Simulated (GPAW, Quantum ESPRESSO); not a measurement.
Consider Ca3SnO (Pm-3m).

```
Sn Ca O
1.0
     4.83400    0.00000    0.00000
     0.00000    4.83400    0.00000
     0.00000    0.00000    4.83400
Sn Ca O
1 3 1
Cartesian
  0.0000 0.0000 0.0000
  2.4170 2.4170 0.0000
  2.4170 0.0000 2.4170
  0.0000 2.4170 2.4170
  2.4170 2.4170 2.4170
```

Absorber: atom 5, with 6 Ca at 2.42 Å (octahedral, site symmetry m-3m). Method: Quantum ESPRESSO XSpectra, LDA, excited-electron core hole (neutral cell), 10-atom cell with 6.8 Å between holes, 6×6×6 k points, dipole transitions, Lorentzian half width 0.3 eV up to 4 eV, rising linearly to 2.5 eV at 25 eV.

**Question.** What does the O K edge look like?

Main maxima up to 24 eV above the zero (height): 0.7 eV (1.74), 1.7 eV (1.49), 3.6 eV (2.61), 6.6 eV (1.07) and 19.6 eV (0.85). A K edge sees empty p states on the absorber. The total-energy difference is 534.97 eV. One term is added: -8.83 eV, since the hole is spin-paired here and a spin-polarised one costs that much less in the free atom (computed apart). The photon energy is then 526.14 eV. The functional leaves an error in such absolute values: in the free atom LDA prices this hole 4.1 eV below PBE (computed apart), and PBE is itself good to a few eV.

The O K spectrum (energy from the energy zero of the input (xe0, at the border of filled and empty states); intensity scaled to a mean of 1 over the first 20 eV; the points at xe0, where the cut of filled states can leave a spike, are interpolated):

| E (eV) | intensity |
| --- | --- |
| -2.0 | 0.07 |
| -1.5 | 0.09 |
| -1.0 | 0.15 |
| -0.5 | 0.28 |
| 0.0 | 0.86 |
| 0.5 | 1.69 |
| 1.0 | 1.69 |
| 1.5 | 1.42 |
| 2.0 | 1.31 |
| 2.5 | 0.89 |
| 3.0 | 1.36 |
| 3.5 | 2.44 |
| 4.0 | 2.42 |
| 4.5 | 2.02 |
| 5.0 | 1.49 |
| 5.5 | 0.84 |
| 6.0 | 0.89 |
| 6.5 | 1.06 |
| 7.0 | 0.94 |
| 7.5 | 0.75 |
| 8.0 | 0.64 |
| 8.5 | 0.57 |
| 9.0 | 0.58 |
| 9.5 | 0.60 |
| 10.0 | 0.61 |
| 10.5 | 0.62 |
| 11.0 | 0.63 |
| 11.5 | 0.66 |
| 12.0 | 0.71 |
| 12.5 | 0.76 |
| 13.0 | 0.81 |
| 13.5 | 0.83 |
| 14.0 | 0.84 |
| 14.5 | 0.84 |
| 15.0 | 0.83 |
| 15.5 | 0.81 |
| 16.0 | 0.81 |
| 16.5 | 0.80 |
| 17.0 | 0.79 |
| 17.5 | 0.80 |
| 18.0 | 0.81 |
| 18.5 | 0.82 |
| 19.0 | 0.84 |
| 19.5 | 0.85 |
| 20.0 | 0.85 |
| 20.5 | 0.84 |
| 21.0 | 0.82 |
| 21.5 | 0.80 |
| 22.0 | 0.79 |
| 22.5 | 0.77 |
| 23.0 | 0.76 |
| 23.5 | 0.74 |
| 24.0 | 0.73 |
| 24.5 | 0.72 |
| 25.0 | 0.72 |
| 25.5 | 0.71 |
| 26.0 | 0.71 |
| 26.5 | 0.71 |
| 27.0 | 0.71 |
| 27.5 | 0.71 |
| 28.0 | 0.71 |
| 28.5 | 0.71 |
| 29.0 | 0.70 |
| 29.5 | 0.70 |
| 30.0 | 0.69 |
| 30.5 | 0.67 |
| 31.0 | 0.66 |
| 31.5 | 0.64 |
| 32.0 | 0.62 |

The unit cell's mesh shows no gap over 0.35 eV. That is right for a metallic compound; for a small-gap or correlated insulator it would be the fault of the functional or of the assumed magnetic order, and the hole would be screened too well. The structure is a published determination, not relaxed.

Wall times of the underlying runs (LDA, Ca3SnO, cutoff 50 Ry), on shared hosts:

| program | run | atoms | k-mesh | core hole | hardware | wall time |
| --- | --- | --- | --- | --- | --- | --- |
| Quantum ESPRESSO's pw.x | SCF | 5 | 6×6×6 | – | 4 MPI ranks of Arm Neoverse V1 | 31 s |
| Quantum ESPRESSO's pw.x | SCF | 10 | 5×5×5 | XCH | 4 MPI ranks of Arm Neoverse V1 | 89 s |
| Quantum ESPRESSO's xspectra.x | a stored spectrum broadened anew | 10 | 6×6×6 | XCH | 1 thread of Arm Neoverse V1 | 3 s |

Each time is that of one step. Some steps read the files of earlier runs, which need not all be listed here.

[Banner, clock and machine lines of the logs are left out without a mark of their own.]

[Logs are printed without paths, hosts, clocks, repeated set-up lines and the standing remarks that a program may print on its own settings, such as how far it seeks lower states.]

[Hosts, paths, dates, database ids (printed as entryN), source tags and the programs' standing remarks are cut or masked in the printed files.]

[Lists of maxima count a maximum above −3 eV only where it reaches 4 % of the highest in the window and stands out from its surroundings by 2 % of it (1.5 % where it reaches 55 %); shoulders and weaker maxima are passed over, and of the rest the first, up to two pre-edge ones and the few strongest are named.]

[This study's Quantum ESPRESSO runs used version 7.5.]
